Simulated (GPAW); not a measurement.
Consider AlWO4 (Cmmm).

```xyz
6
Lattice="3.1717 -3.3217 0.0000 3.1717 3.3217 0.0000 0.0000 0.0000 2.8222" Properties=species:S:1:pos:R:3 pbc="T T T"
W     0.0000    0.0000    1.4111
Al    3.1717    0.0000    0.0000
O     3.1717    1.8914    0.0000
O     3.1717   -1.8914    0.0000
O     4.4296    0.0000    1.4111
O     1.9138    0.0000    1.4111
```

Absorber: atom 2, with 6 O at 1.89 Å (octahedral, site symmetry mmm). Method: GPAW, LDA, excited-electron core hole (neutral cell), 30-atom cell with 6.6 Å between holes, 5×5×5 k points, dipole transitions, Gaussian full width 0.9 eV up to 4 eV, rising linearly to 3.5 eV at 25 eV, without spin-orbit coupling.

Q: Where do the maxima of the Al K edge fall?

Main maxima up to 24 eV above the zero (height): 0.7 eV (0.21), 6.4 eV (2.05) and 8.9 eV (3.26). A K edge sees empty p states on the absorber. The total-energy difference is 1564.90 eV. One term is added: -13.88 eV, since the hole is spin-paired here and a spin-polarised one costs that much less in the free atom (computed apart). The photon energy is then 1551.02 eV. The tabulated edge of the element is 1559 eV. The functional leaves an error in such absolute values: in the free atom LDA prices this hole 7.2 eV below PBE (computed apart), and PBE is itself good to a few eV.

The Al K spectrum (energy from the lowest empty level; intensity scaled to a mean of 1 over the first 20 eV; polarised curves are means over the symmetry-equivalent atoms):

| E (eV) | isotropic | ε ∥ x | ε ∥ y | ε ∥ z |
| --- | --- | --- | --- | --- |
| -2.0 | 0.00 | 0.00 | 0.00 | 0.00 |
| -1.5 | 0.00 | 0.00 | 0.00 | 0.00 |
| -1.0 | 0.00 | 0.00 | 0.00 | 0.00 |
| -0.5 | 0.02 | 0.03 | 0.02 | 0.01 |
| 0.0 | 0.11 | 0.16 | 0.07 | 0.09 |
| 0.5 | 0.21 | 0.23 | 0.12 | 0.27 |
| 1.0 | 0.18 | 0.14 | 0.12 | 0.28 |
| 1.5 | 0.09 | 0.06 | 0.11 | 0.09 |
| 2.0 | 0.04 | 0.02 | 0.08 | 0.01 |
| 2.5 | 0.01 | 0.01 | 0.03 | 0.01 |
| 3.0 | 0.01 | 0.00 | 0.01 | 0.01 |
| 3.5 | 0.03 | 0.00 | 0.05 | 0.06 |
| 4.0 | 0.23 | 0.01 | 0.34 | 0.33 |
| 4.5 | 0.66 | 0.04 | 1.11 | 0.83 |
| 5.0 | 0.91 | 0.28 | 1.41 | 1.05 |
| 5.5 | 1.17 | 1.56 | 0.95 | 0.99 |
| 6.0 | 1.81 | 4.09 | 0.56 | 0.80 |
| 6.5 | 2.01 | 4.75 | 0.60 | 0.69 |
| 7.0 | 1.58 | 2.66 | 1.17 | 0.92 |
| 7.5 | 1.64 | 1.26 | 2.09 | 1.57 |
| 8.0 | 2.29 | 1.28 | 3.08 | 2.52 |
| 8.5 | 3.01 | 1.73 | 3.87 | 3.44 |
| 9.0 | 3.25 | 2.13 | 3.95 | 3.68 |
| 9.5 | 2.95 | 2.28 | 3.37 | 3.20 |
| 10.0 | 2.54 | 2.18 | 2.71 | 2.73 |
| 10.5 | 2.19 | 1.90 | 2.13 | 2.54 |
| 11.0 | 1.83 | 1.54 | 1.56 | 2.39 |
| 11.5 | 1.48 | 1.17 | 1.09 | 2.17 |
| 12.0 | 1.17 | 0.83 | 0.77 | 1.89 |
| 12.5 | 0.91 | 0.60 | 0.60 | 1.53 |
| 13.0 | 0.70 | 0.50 | 0.50 | 1.11 |
| 13.5 | 0.56 | 0.52 | 0.45 | 0.72 |
| 14.0 | 0.50 | 0.59 | 0.45 | 0.46 |
| 14.5 | 0.48 | 0.67 | 0.48 | 0.30 |
| 15.0 | 0.50 | 0.72 | 0.56 | 0.21 |
| 15.5 | 0.52 | 0.73 | 0.65 | 0.17 |
| 16.0 | 0.52 | 0.70 | 0.71 | 0.16 |
| 16.5 | 0.52 | 0.65 | 0.71 | 0.19 |
| 17.0 | 0.51 | 0.61 | 0.68 | 0.26 |
| 17.5 | 0.51 | 0.57 | 0.62 | 0.35 |
| 18.0 | 0.52 | 0.53 | 0.57 | 0.46 |
| 18.5 | 0.52 | 0.48 | 0.53 | 0.55 |
| 19.0 | 0.51 | 0.43 | 0.48 | 0.61 |
| 19.5 | 0.48 | 0.39 | 0.43 | 0.62 |
| 20.0 | 0.44 | 0.36 | 0.38 | 0.58 |
| 20.5 | 0.40 | 0.36 | 0.34 | 0.51 |
| 21.0 | 0.37 | 0.37 | 0.31 | 0.42 |
| 21.5 | 0.34 | 0.38 | 0.28 | 0.34 |
| 22.0 | 0.31 | 0.39 | 0.26 | 0.28 |
| 22.5 | 0.29 | 0.39 | 0.25 | 0.24 |
| 23.0 | 0.28 | 0.37 | 0.24 | 0.22 |
| 23.5 | 0.28 | 0.36 | 0.25 | 0.22 |
| 24.0 | 0.28 | 0.34 | 0.27 | 0.23 |
| 24.5 | 0.30 | 0.34 | 0.29 | 0.25 |
| 25.0 | 0.32 | 0.35 | 0.33 | 0.28 |
| 25.5 | 0.35 | 0.37 | 0.37 | 0.31 |
| 26.0 | 0.39 | 0.40 | 0.43 | 0.35 |
| 26.5 | 0.44 | 0.43 | 0.49 | 0.38 |
| 27.0 | 0.49 | 0.48 | 0.56 | 0.42 |
| 27.5 | 0.55 | 0.53 | 0.64 | 0.47 |
| 28.0 | 0.60 | 0.59 | 0.70 | 0.52 |
| 28.5 | 0.65 | 0.65 | 0.74 | 0.57 |
| 29.0 | 0.70 | 0.71 | 0.76 | 0.62 |
| 29.5 | 0.72 | 0.75 | 0.75 | 0.66 |
| 30.0 | 0.73 | 0.78 | 0.72 | 0.69 |
| 30.5 | 0.72 | 0.78 | 0.68 | 0.71 |
| 31.0 | 0.70 | 0.76 | 0.64 | 0.70 |
| 31.5 | 0.67 | 0.73 | 0.61 | 0.67 |
| 32.0 | 0.63 | 0.68 | 0.59 | 0.62 |

The primitive cell holds an odd number of electrons, so a spin-paired run has to come out metallic; that is right for a metal, but some such compounds are magnetic or distorted insulators. The structure is a computed Materials Project entry and may be a hypothetical form.

Wall times of the underlying runs (GPAW, LDA, AlWO4, cutoff 500 eV), all on 4 MPI ranks of Arm Neoverse V2, shared host:

| run | atoms | k-mesh | spectrum's k-mesh | empty bands | core hole | wall time |
| --- | --- | --- | --- | --- | --- | --- |
| SCF | 6 | 6×6×9 | – | – | – | 14 s |
| core-level spectrum | 30 | 4×4×4 | 5×5×5 | 204 | XCH | 21 min |

[Banner, clock and machine lines of the logs are left out without a mark of their own.]

[Logs are printed without paths, hosts, clocks, repeated set-up lines and the standing remarks that a program may print on its own settings, such as how far it seeks lower states.]

[Hosts, paths, dates, database ids (printed as entryN), source tags and the programs' standing remarks are cut or masked in the printed files.]

[Lists of maxima count a maximum above −3 eV only where it reaches 4 % of the highest in the window and stands out from its surroundings by 2 % of it (1.5 % where it reaches 55 %); shoulders and weaker maxima are passed over, and of the rest the first, up to two pre-edge ones and the few strongest are named.]
